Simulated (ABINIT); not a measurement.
**SiC (scaled on purpose to 1.04 of the tabulated volume): electron–phonon self-energy of the band edges in ABINIT**

Wanted: Fan–Migdal and Debye–Waller terms at the band edges of SiC (scaled on purpose to 1.04 of the tabulated volume), and their convergence with the wavevector mesh.

Calculated with ABINIT 10.8.3; DFT PBE, scalar-relativistic, plane waves, PseudoDojo norm-conserving pseudopotentials.

### 1. The starting structure

Symmetry: F-43m, No. 216, cubic system. The conventional cell has a = 4.415 Å, b = 4.415 Å, c = 4.415 Å, α = 90.00°, β = 90.00°, γ = 90.00°. Nearest to Si lie 4 C at 1.91 Å. C has 4 Si at 1.91 Å nearest. Farther neighbours are not listed.

Coordinates:

```cif
data_structure
_symmetry_space_group_name_H-M 'F-43m'
_symmetry_Int_Tables_number 216
_cell_length_a 4.4153
_cell_length_b 4.4153
_cell_length_c 4.4153
_cell_angle_alpha 90.000
_cell_angle_beta 90.000
_cell_angle_gamma 90.000
_cell_volume 86.08
loop_
_atom_site_label
_atom_site_type_symbol
_atom_site_symmetry_multiplicity
_atom_site_Wyckoff_symbol
_atom_site_fract_x
_atom_site_fract_y
_atom_site_fract_z
_atom_site_occupancy
Si1 Si 4 a 0.00000 0.00000 0.00000 1
C1 C 4 d 0.25000 0.25000 0.75000 1
```

### 2. Ground state

The ground state, with its potential written out for the Sternheimer part of the self-energy.

File gs.abi:

```
# ground state
tolvrs 1.0d-16
prtden 1
prtwf 1

# basis, mesh and filling
ecut 41.0
ngkpt 8 8 8
nshiftk 1
shiftk 0.0 0.0 0.0
istwfk *1
occopt 1
nband 4
nstep 100
diemac 9.0
prtebands 0
prtgsr 0

# cell and atoms
acell 3*1.0 Angstrom
rprim 
    -2.207674341 0.0 2.207674341
    0.0 2.207674341 2.207674341
    -2.207674341 2.207674341 0.0
ntypat 2
znucl 14 6
natom 2
typat 1 2
xred 
    0.0 0.0 0.0
    0.25 0.25 0.25
pp_dirpath "./pseudo"
pseudos "Si.upf, C.upf"

prtpot 1
```

Launch:

```
> OMP_NUM_THREADS=1 mpirun -n 5 abinit gs.abi > gs.log
```

Numbers of over 12 decimals in the logs are rounded to 6 here.

What it wrote:

```text
- input  file    -> gs.abi
- output file    -> gs.abo
- root for input  files -> gsi
- root for output files -> gso

 Symmetries : space group F-4 3 m (#216); Bravais cF (face-center cubic)
================================================================================
 Values of the parameters that define the memory need of the present run
     intxc =       0    ionmov =       0      iscf =       7    lmnmax =       6
     lnmax =       6     mgfft =      36  mpssoang =       3    mqgrid =    3001
[...]
0.04688    0.09375    0.04688    0.02344    0.01172
           xangst      0.0000000000E+00  0.0000000000E+00  0.0000000000E+00
[...]
xcart      0.0000000000E+00  0.0000000000E+00  0.0000000000E+00
                      -2.0859499398E+00  2.0859499398E+00  2.0859499398E+00
             xred      0.0000000000E+00  0.0000000000E+00  0.0000000000E+00
                       2.5000000000E-01  2.5000000000E-01  2.5000000000E-01
            znucl       14.00000    6.00000

================================================================================
[key lines of the parts left out:]
pressure_GPa:  -4.9233E+00
```

Elapsed: 7.3 s, on 5 MPI ranks of Intel Xeon at 2.80GHz (Skylake/Cascade Lake), shared host; peak memory 0.08 GiB.

Numbers from this step:

```yaml
free_energy: -279.4540 eV
volume_per_atom: 10.76 Å³
pressure: -4.923 GPa
```

The run ends at a pressure of -4.92 GPa.

### 3. Linear response on the coarse mesh

Phonons and first-order potentials on the 4×4×4 mesh, with the field response for the long-range dipole terms.

File dfpt.abi:

```
ndtset 9

# common to the responses
getwfk_filepath "gso_WFK"
nqpt 1
kptopt 3
rfphon 1
rfatpol 1 2
rfdir 1 1 1
tolvrs 1.0d-08
prtpot 1
prtwf 0
prepgkk 0

# d/dk
qpt1 0.0 0.0 0.0
kptopt1 2
rfphon1 0
rfelfd1 2
iscf1 -3
tolvrs1 0.0
tolwfr1 1.0d-18
prtwf1 1
prtpot1 0

# zone centre: displacements and field
qpt2 0.0 0.0 0.0
kptopt2 2
rfelfd2 3
getddk2 1

# the other wavevectors
qpt3 0.25 0.0 0.0
qpt4 0.5 0.0 0.0
qpt5 0.25 0.25 0.0
qpt6 0.5 0.25 0.0
qpt7 -0.25 0.25 0.0
qpt8 0.5 0.5 0.0
qpt9 -0.25 0.5 0.25
getwfq_filepath3 "gso_WFK"
getwfq_filepath4 "gso_WFK"
getwfq_filepath5 "gso_WFK"
getwfq_filepath6 "gso_WFK"
getwfq_filepath7 "gso_WFK"
getwfq_filepath8 "gso_WFK"
getwfq_filepath9 "gso_WFK"

# basis, mesh and filling
ecut 41.0
ngkpt 8 8 8
nshiftk 1
shiftk 0.0 0.0 0.0
istwfk *1
occopt 1
nband 4
nstep 100
diemac 9.0
prtebands 0
prtgsr 0

# cell and atoms
acell 3*1.0 Angstrom
rprim 
    -2.207674341 0.0 2.207674341
    0.0 2.207674341 2.207674341
    -2.207674341 2.207674341 0.0
ntypat 2
znucl 14 6
natom 2
typat 1 2
xred 
    0.0 0.0 0.0
    0.25 0.25 0.25
pp_dirpath "./pseudo"
pseudos "Si.upf, C.upf"
```

Launch:

```
> OMP_NUM_THREADS=1 mpirun -n 5 abinit dfpt.abi > dfpt.log
```

What it wrote:

```text
- input  file    -> dfpt.abi
- output file    -> dfpt.abo
- root for input  files -> dfpti
- root for output files -> dfpto

 DATASET    1 : space group F-4 3 m (#216); Bravais cF (face-center cubic)
================================================================================
 Values of the parameters that define the memory need for DATASET  1 (RF).
     intxc =       0      iscf =      -3    lmnmax =       6     lnmax =       6
     mgfft =      36  mpssoang =       3    mqgrid =    3001     natom =       2
[...]
[...]
                       outvars : Printing only first  50 k-points.
           xangst      0.0000000000E+00  0.0000000000E+00  0.0000000000E+00
[...]
xcart      0.0000000000E+00  0.0000000000E+00  0.0000000000E+00
                      -2.0859499398E+00  2.0859499398E+00  2.0859499398E+00
             xred      0.0000000000E+00  0.0000000000E+00  0.0000000000E+00
                       2.5000000000E-01  2.5000000000E-01  2.5000000000E-01
            znucl       14.00000    6.00000

================================================================================
```

Wall time 28 min (5 MPI ranks); peak memory 0.14 GiB.

ε∞:

```
7.17 0.00 0.00
0.00 7.17 0.00
0.00 0.00 7.17
```

The ε∞ is isotropic, 7.17.

### 4. Bands for the sum, k-mesh 4×4×4

The sum over wavevectors needs wavefunctions at k + q, with a few empty bands.

File nscf4_14.abi:

```
# bands on the mesh of the sum
iscf -2
getden_filepath "gso_DEN"
tolwfr 1.0d-16
nbdbuf 4
prtwf 1

# basis, mesh and filling
ecut 41.0
ngkpt 4 4 4
nshiftk 1
shiftk 0.0 0.0 0.0
istwfk *1
occopt 1
nband 18
nstep 100
diemac 9.0
prtebands 0
prtgsr 0

# cell and atoms
acell 3*1.0 Angstrom
rprim 
    -2.207674341 0.0 2.207674341
    0.0 2.207674341 2.207674341
    -2.207674341 2.207674341 0.0
ntypat 2
znucl 14 6
natom 2
typat 1 2
xred 
    0.0 0.0 0.0
    0.25 0.25 0.25
pp_dirpath "./pseudo"
pseudos "Si.upf, C.upf"
```

Launch:

```
> OMP_NUM_THREADS=1 mpirun -n 5 abinit nscf4_14.abi > nscf4_14.log
```

What it wrote:

```text
- input  file    -> nscf4_14.abi
- output file    -> nscf4_14.abo
- root for input  files -> nscf4_14i
- root for output files -> nscf4_14o

 Symmetries : space group F-4 3 m (#216); Bravais cF (face-center cubic)
================================================================================
 Values of the parameters that define the memory need of the present run
     intxc =       0    ionmov =       0      iscf =      -2    lmnmax =       6
     lnmax =       6     mgfft =      36  mpssoang =       3    mqgrid =    3001
[...]
typat      1  2
              wtk        0.01563    0.12500    0.06250    0.09375    0.37500    0.18750
                         0.04688    0.09375
           xangst      0.0000000000E+00  0.0000000000E+00  0.0000000000E+00
[...]
xcart      0.0000000000E+00  0.0000000000E+00  0.0000000000E+00
                      -2.0859499398E+00  2.0859499398E+00  2.0859499398E+00
             xred      0.0000000000E+00  0.0000000000E+00  0.0000000000E+00
                       2.5000000000E-01  2.5000000000E-01  2.5000000000E-01
            znucl       14.00000    6.00000

================================================================================
```

It took 5.7 s on 5 MPI ranks; peak memory 0.07 GiB.

Numbers from this step:

- gap on the mesh of this run: 1.396 eV

### 5. Self-energy, k-mesh 4×4×4, fine mesh 4×4×4

The Fan–Migdal and Debye–Waller terms at the band edges. High empty bands enter by the Sternheimer equation, and the divergence of polar coupling at the zone centre is integrated analytically.

File eph_q4.abi:

```
# electron-phonon self-energy
optdriver 7
eph_task 4
getddb_filepath "merged_DDB"
getdvdb_filepath "merged_DVDB"
getwfk_filepath "nscf4_14o_WFK"
getpot_filepath "gso_POT"
ddb_ngqpt 4 4 4
eph_ngqpt_fine 4 4 4
eph_stern 1
eph_intmeth 1
zcut 0.01 eV
tmesh 0.0 100.0 9
gw_qprange 0
symsigma 1
eph_frohl_ntheta 12
nfreqsp 241
freqspmax 2.4 eV
prtphdos 0
mixprec 1
boxcutmin 1.1
tolwfr 1.0d-14

# basis, mesh and filling
ecut 41.0
ngkpt 4 4 4
nshiftk 1
shiftk 0.0 0.0 0.0
istwfk *1
occopt 1
nband 14
nstep 100
diemac 9.0
prtebands 0
prtgsr 0

# cell and atoms
acell 3*1.0 Angstrom
rprim 
    -2.207674341 0.0 2.207674341
    0.0 2.207674341 2.207674341
    -2.207674341 2.207674341 0.0
ntypat 2
znucl 14 6
natom 2
typat 1 2
xred 
    0.0 0.0 0.0
    0.25 0.25 0.25
pp_dirpath "./pseudo"
pseudos "Si.upf, C.upf"
```

File mrgddb.in:

```
merged_DDB
merged
8
dfpto_DS2_DDB
dfpto_DS3_DDB
dfpto_DS4_DDB
dfpto_DS5_DDB
dfpto_DS6_DDB
dfpto_DS7_DDB
dfpto_DS8_DDB
dfpto_DS9_DDB
```

File mrgdv.in:

```
merged_DVDB
merged
28
dfpto_DS2_POT1
dfpto_DS2_POT4
dfpto_DS3_POT1
dfpto_DS3_POT2
dfpto_DS3_POT4
dfpto_DS3_POT5
dfpto_DS4_POT1
dfpto_DS4_POT2
dfpto_DS4_POT4
dfpto_DS4_POT5
dfpto_DS5_POT1
dfpto_DS5_POT4
dfpto_DS6_POT1
dfpto_DS6_POT2
dfpto_DS6_POT3
dfpto_DS6_POT4
dfpto_DS6_POT5
dfpto_DS6_POT6
dfpto_DS7_POT1
dfpto_DS7_POT3
dfpto_DS7_POT4
dfpto_DS7_POT6
dfpto_DS8_POT1
dfpto_DS8_POT4
dfpto_DS9_POT1
dfpto_DS9_POT2
dfpto_DS9_POT4
dfpto_DS9_POT5
```

Launch:

```
> OMP_NUM_THREADS=1 mpirun -n 5 abinit eph_q4.abi > eph_q4.log
```

What it wrote:

```text
- input  file    -> eph_q4.abi
- output file    -> eph_q4.abo
- root for input  files -> eph_q4i
- root for output files -> eph_q4o

 Symmetries : space group F-4 3 m (#216); Bravais cF (face-center cubic)
================================================================================
 Values of the parameters that define the memory need of the present run
     intxc =       0    ionmov =       0      iscf =       7    lmnmax =       6
     lnmax =       6     mgfft =      20  mpssoang =       3    mqgrid =    3001
[...]
tolwfr      1.00000000E-14
            tmesh      0.00000000E+00  1.00000000E+02  9.00000000E+00
            typat      1  2
           xangst      0.0000000000E+00  0.0000000000E+00  0.0000000000E+00
[...]
xcart      0.0000000000E+00  0.0000000000E+00  0.0000000000E+00
                      -2.0859499398E+00  2.0859499398E+00  2.0859499398E+00
             xred      0.0000000000E+00  0.0000000000E+00  0.0000000000E+00
                       2.5000000000E-01  2.5000000000E-01  2.5000000000E-01
             zcut      3.67493222E-04 Hartree
            znucl       14.00000    6.00000

================================================================================
```

Run time: 5.1 s. Hardware: 5 MPI ranks; peak memory 0.08 GiB.

Bands 1 to 4 are filled; E_QP and Z are left blank where the level sits near a pole and the linearised equation fails. Self energy, by row:

```csv
T (K),k1,k2,k3,band,E_KS (eV),E_QP (eV),E_QP - E_KS (eV),Re Sigma(E_KS) (eV),Im Sigma(E_KS) (eV),Z,Fan-Migdal (eV),Debye-Waller (eV)
0,0,0,0,2,6.45,6.559,0.108,0.139,-0.001,0.782,-1.304,1.443
0,0,0,0,3,6.45,6.559,0.108,0.139,-0.001,0.782,-1.304,1.443
0,0,0,0,4,6.45,6.559,0.108,0.139,-0.001,0.782,-1.304,1.443
0,0,0,0,5,12.22,-,-,0.099,-0.13,-,-0.169,0.268
300,0,0,0,2,6.45,6.566,0.115,0.15,-0.001,0.767,-1.669,1.82
300,0,0,0,3,6.45,6.566,0.115,0.15,-0.001,0.767,-1.669,1.82
300,0,0,0,4,6.45,6.566,0.115,0.15,-0.001,0.767,-1.669,1.82
300,0,0,0,5,12.22,-,-,0.095,-0.134,-,-0.246,0.341
600,0,0,0,2,6.45,6.583,0.132,0.188,-0.001,0.706,-2.584,2.772
600,0,0,0,3,6.45,6.583,0.132,0.188,-0.001,0.706,-2.584,2.772
600,0,0,0,4,6.45,6.583,0.132,0.188,-0.001,0.706,-2.584,2.772
600,0,0,0,5,12.22,-,-,0.104,-0.153,-,-0.418,0.522
0,0.5,0.5,0,3,3.337,3.414,0.077,0.092,-0.002,0.831,-0.791,0.883
0,0.5,0.5,0,4,3.337,3.414,0.077,0.092,-0.002,0.831,-0.791,0.883
0,0.5,0.5,0,5,7.847,7.756,-0.091,-0.14,-0.006,0.648,-0.21,0.07
300,0.5,0.5,0,3,3.337,3.419,0.082,0.101,-0.002,0.81,-1.016,1.117
300,0.5,0.5,0,4,3.337,3.419,0.082,0.101,-0.002,0.81,-1.016,1.117
300,0.5,0.5,0,5,7.847,7.756,-0.091,-0.146,-0.006,0.622,-0.243,0.097
600,0.5,0.5,0,3,3.337,3.426,0.09,0.121,-0.003,0.738,-1.584,1.706
600,0.5,0.5,0,4,3.337,3.426,0.09,0.121,-0.003,0.738,-1.584,1.706
600,0.5,0.5,0,5,7.847,7.76,-0.087,-0.163,-0.009,0.532,-0.322,0.159
```

Non-adiabatic Allen-Heine-Cardona theory, fixed cell. The shift of the fundamental gap, on the mass shell by temperature:

```csv
temperature (K),"shift of the fundamental gap, on the mass shell (meV)"
0,-279
100,-279
200,-285
300,-296
400,-312
500,-331
600,-351
700,-372
800,-395
```

### 6. Self-energy, k-mesh 8×8×8, fine mesh 8×8×8

A denser mesh for the sum, with the potentials interpolated from the coarse one.

eph_q8.abi, as its differences from eph_q4.abi of step 5:

```diff
@@ -5,6 +5,6 @@
 getdvdb_filepath "merged_DVDB"
-getwfk_filepath "nscf4_14o_WFK"
+getwfk_filepath "nscf8_14o_WFK"
 getpot_filepath "gso_POT"
 ddb_ngqpt 4 4 4
-eph_ngqpt_fine 4 4 4
+eph_ngqpt_fine 8 8 8
 eph_stern 1
@@ -25,3 +25,3 @@
 ecut 41.0
-ngkpt 4 4 4
+ngkpt 8 8 8
 nshiftk 1
```

Launch:

```
> OMP_NUM_THREADS=1 mpirun -n 5 abinit eph_q8.abi > eph_q8.log
```

What it wrote:

```text
- input  file    -> eph_q8.abi
- output file    -> eph_q8.abo
- root for input  files -> eph_q8i
- root for output files -> eph_q8o

 Symmetries : space group F-4 3 m (#216); Bravais cF (face-center cubic)
================================================================================
 Values of the parameters that define the memory need of the present run
     intxc =       0    ionmov =       0      iscf =       7    lmnmax =       6
     lnmax =       6     mgfft =      20  mpssoang =       3    mqgrid =    3001
[...]
tolwfr      1.00000000E-14
            tmesh      0.00000000E+00  1.00000000E+02  9.00000000E+00
            typat      1  2
           xangst      0.0000000000E+00  0.0000000000E+00  0.0000000000E+00
[...]
xcart      0.0000000000E+00  0.0000000000E+00  0.0000000000E+00
                      -2.0859499398E+00  2.0859499398E+00  2.0859499398E+00
             xred      0.0000000000E+00  0.0000000000E+00  0.0000000000E+00
                       2.5000000000E-01  2.5000000000E-01  2.5000000000E-01
             zcut      3.67493222E-04 Hartree
            znucl       14.00000    6.00000

================================================================================
```

The job ended after 13 s (5 MPI ranks; peak memory 0.11 GiB; 62 s of CPU time).

Bands 1 to 4 are filled; E_QP and Z are left blank where the level sits near a pole and the linearised equation fails. Self energy, by row:

```csv
T (K),k1,k2,k3,band,E_KS (eV),E_QP (eV),E_QP - E_KS (eV),Re Sigma(E_KS) (eV),Im Sigma(E_KS) (eV),Z,Fan-Migdal (eV),Debye-Waller (eV)
0,0,0,0,2,6.45,6.551,0.1,0.116,-0.001,0.862,-1.355,1.471
0,0,0,0,3,6.45,6.551,0.1,0.116,-0.001,0.862,-1.355,1.471
0,0,0,0,4,6.45,6.551,0.1,0.116,-0.001,0.862,-1.355,1.471
0,0,0,0,5,12.22,-,-,-0.061,-0.022,-,-0.334,0.274
300,0,0,0,2,6.45,6.56,0.109,0.132,-0.002,0.829,-1.796,1.928
300,0,0,0,3,6.45,6.56,0.109,0.132,-0.002,0.829,-1.796,1.928
300,0,0,0,4,6.45,6.56,0.109,0.132,-0.002,0.829,-1.796,1.928
300,0,0,0,5,12.22,-,-,-0.075,-0.025,-,-0.436,0.361
600,0,0,0,2,6.45,6.58,0.129,0.181,-0.004,0.712,-2.803,2.984
600,0,0,0,3,6.45,6.58,0.129,0.181,-0.004,0.712,-2.803,2.984
600,0,0,0,4,6.45,6.58,0.129,0.181,-0.004,0.712,-2.803,2.984
600,0,0,0,5,12.22,-,-,-0.11,-0.034,-,-0.671,0.562
0,0.5,0.5,0,3,3.337,3.354,0.017,0.032,-0.042,0.549,-0.869,0.901
0,0.5,0.5,0,4,3.337,3.354,0.017,0.032,-0.042,0.549,-0.869,0.901
0,0.5,0.5,0,5,7.847,7.775,-0.072,-0.079,-0.001,0.91,-0.151,0.072
300,0.5,0.5,0,3,3.337,3.353,0.017,0.033,-0.045,0.503,-1.151,1.184
300,0.5,0.5,0,4,3.337,3.353,0.017,0.033,-0.045,0.503,-1.151,1.184
300,0.5,0.5,0,5,7.847,7.769,-0.078,-0.087,-0.001,0.898,-0.191,0.104
600,0.5,0.5,0,3,3.337,-,-,0.038,-0.057,-,-1.799,1.837
600,0.5,0.5,0,4,3.337,-,-,0.038,-0.057,-,-1.799,1.837
600,0.5,0.5,0,5,7.847,7.753,-0.094,-0.109,-0.002,0.857,-0.282,0.172
```

Non-adiabatic Allen-Heine-Cardona theory, fixed cell. The shift of the fundamental gap, on the mass shell by temperature:

```csv
temperature (K),"shift of the fundamental gap, on the mass shell (meV)"
0,-195
100,-196
200,-204
300,-219
400,-239
500,-263
600,-290
700,-319
800,-349
```

On the mass shell the zero-point shift moves by +84 meV from the mesh before.

### 7. Self-energy, k-mesh 16×16×16, fine mesh 16×16×16

A denser mesh for the sum, with the potentials interpolated from the coarse one.

eph_q16.abi, as its differences from eph_q8.abi of step 6:

```diff
@@ -5,6 +5,6 @@
 getdvdb_filepath "merged_DVDB"
-getwfk_filepath "nscf8_14o_WFK"
+getwfk_filepath "nscf16_14o_WFK"
 getpot_filepath "gso_POT"
 ddb_ngqpt 4 4 4
-eph_ngqpt_fine 8 8 8
+eph_ngqpt_fine 16 16 16
 eph_stern 1
@@ -25,3 +25,3 @@
 ecut 41.0
-ngkpt 8 8 8
+ngkpt 16 16 16
 nshiftk 1
```

Launch:

```
> OMP_NUM_THREADS=1 mpirun -n 5 abinit eph_q16.abi > eph_q16.log
```

What it wrote:

```text
- input  file    -> eph_q16.abi
- output file    -> eph_q16.abo
- root for input  files -> eph_q16i
- root for output files -> eph_q16o

 Symmetries : space group F-4 3 m (#216); Bravais cF (face-center cubic)
================================================================================
 Values of the parameters that define the memory need of the present run
     intxc =       0    ionmov =       0      iscf =       7    lmnmax =       6
     lnmax =       6     mgfft =      20  mpssoang =       3    mqgrid =    3001
[...]
tolwfr      1.00000000E-14
            tmesh      0.00000000E+00  1.00000000E+02  9.00000000E+00
            typat      1  2
           xangst      0.0000000000E+00  0.0000000000E+00  0.0000000000E+00
[...]
xcart      0.0000000000E+00  0.0000000000E+00  0.0000000000E+00
                      -2.0859499398E+00  2.0859499398E+00  2.0859499398E+00
             xred      0.0000000000E+00  0.0000000000E+00  0.0000000000E+00
                       2.5000000000E-01  2.5000000000E-01  2.5000000000E-01
             zcut      3.67493222E-04 Hartree
            znucl       14.00000    6.00000

================================================================================
```

Elapsed: 27 s, on 5 MPI ranks; peak memory 0.15 GiB; 2.2 min of CPU time.

Bands 1 to 4 are filled; E_QP and Z are left blank where the level sits near a pole and the linearised equation fails. Self energy, by row:

```csv
T (K),k1,k2,k3,band,E_KS (eV),E_QP (eV),E_QP - E_KS (eV),Re Sigma(E_KS) (eV),Im Sigma(E_KS) (eV),Z,Fan-Migdal (eV),Debye-Waller (eV)
0,0,0,0,2,6.45,6.541,0.09,0.109,-0.002,0.825,-1.371,1.48
0,0,0,0,3,6.45,6.541,0.09,0.109,-0.002,0.825,-1.371,1.48
0,0,0,0,4,6.45,6.541,0.09,0.109,-0.002,0.825,-1.371,1.48
0,0,0,0,5,12.22,-,-,-0.116,-0.024,-,-0.391,0.275
300,0,0,0,2,6.45,6.554,0.104,0.126,-0.004,0.825,-1.866,1.992
300,0,0,0,3,6.45,6.554,0.104,0.126,-0.004,0.825,-1.866,1.992
300,0,0,0,4,6.45,6.554,0.104,0.126,-0.004,0.825,-1.866,1.992
300,0,0,0,5,12.22,-,-,-0.146,-0.032,-,-0.52,0.373
600,0,0,0,2,6.45,6.618,0.168,0.173,-0.013,0.97,-2.939,3.112
600,0,0,0,3,6.45,6.618,0.168,0.173,-0.013,0.97,-2.939,3.112
600,0,0,0,4,6.45,6.618,0.168,0.173,-0.013,0.97,-2.939,3.112
600,0,0,0,5,12.22,-,-,-0.218,-0.052,-,-0.804,0.586
0,0.5,0.5,0,3,3.337,3.351,0.015,0.025,-0.073,0.579,-0.881,0.906
0,0.5,0.5,0,4,3.337,3.351,0.015,0.025,-0.073,0.579,-0.881,0.906
0,0.5,0.5,0,5,7.847,7.786,-0.061,-0.065,-0.001,0.939,-0.137,0.073
300,0.5,0.5,0,3,3.337,3.35,0.014,0.025,-0.081,0.55,-1.199,1.224
300,0.5,0.5,0,4,3.337,3.35,0.014,0.025,-0.081,0.55,-1.199,1.224
300,0.5,0.5,0,5,7.847,7.779,-0.068,-0.073,-0.001,0.927,-0.181,0.108
600,0.5,0.5,0,3,3.337,-,-,0.027,-0.11,-,-1.888,1.916
600,0.5,0.5,0,4,3.337,-,-,0.027,-0.11,-,-1.888,1.916
600,0.5,0.5,0,5,7.847,7.758,-0.088,-0.1,-0.001,0.884,-0.28,0.18
```

Non-adiabatic Allen-Heine-Cardona theory, fixed cell. The shift of the fundamental gap, on the mass shell by temperature:

```csv
temperature (K),"shift of the fundamental gap, on the mass shell (meV)"
0,-174
100,-175
200,-184
300,-199
400,-221
500,-245
600,-273
700,-302
800,-332
```

On the mass shell the zero-point shift moves by +21 meV from the mesh before.

[end of part 1 of 2]

[Launcher and loader lines and one remark on files are left out of these logs.]

[Logs are printed without paths, hosts, clocks, repeated set-up lines and the standing remarks that a program may print on its own settings, such as how far it seeks lower states.]

[Hosts, paths, dates, database ids (printed as entryN), source tags and the programs' standing remarks are cut or masked in the printed files.]
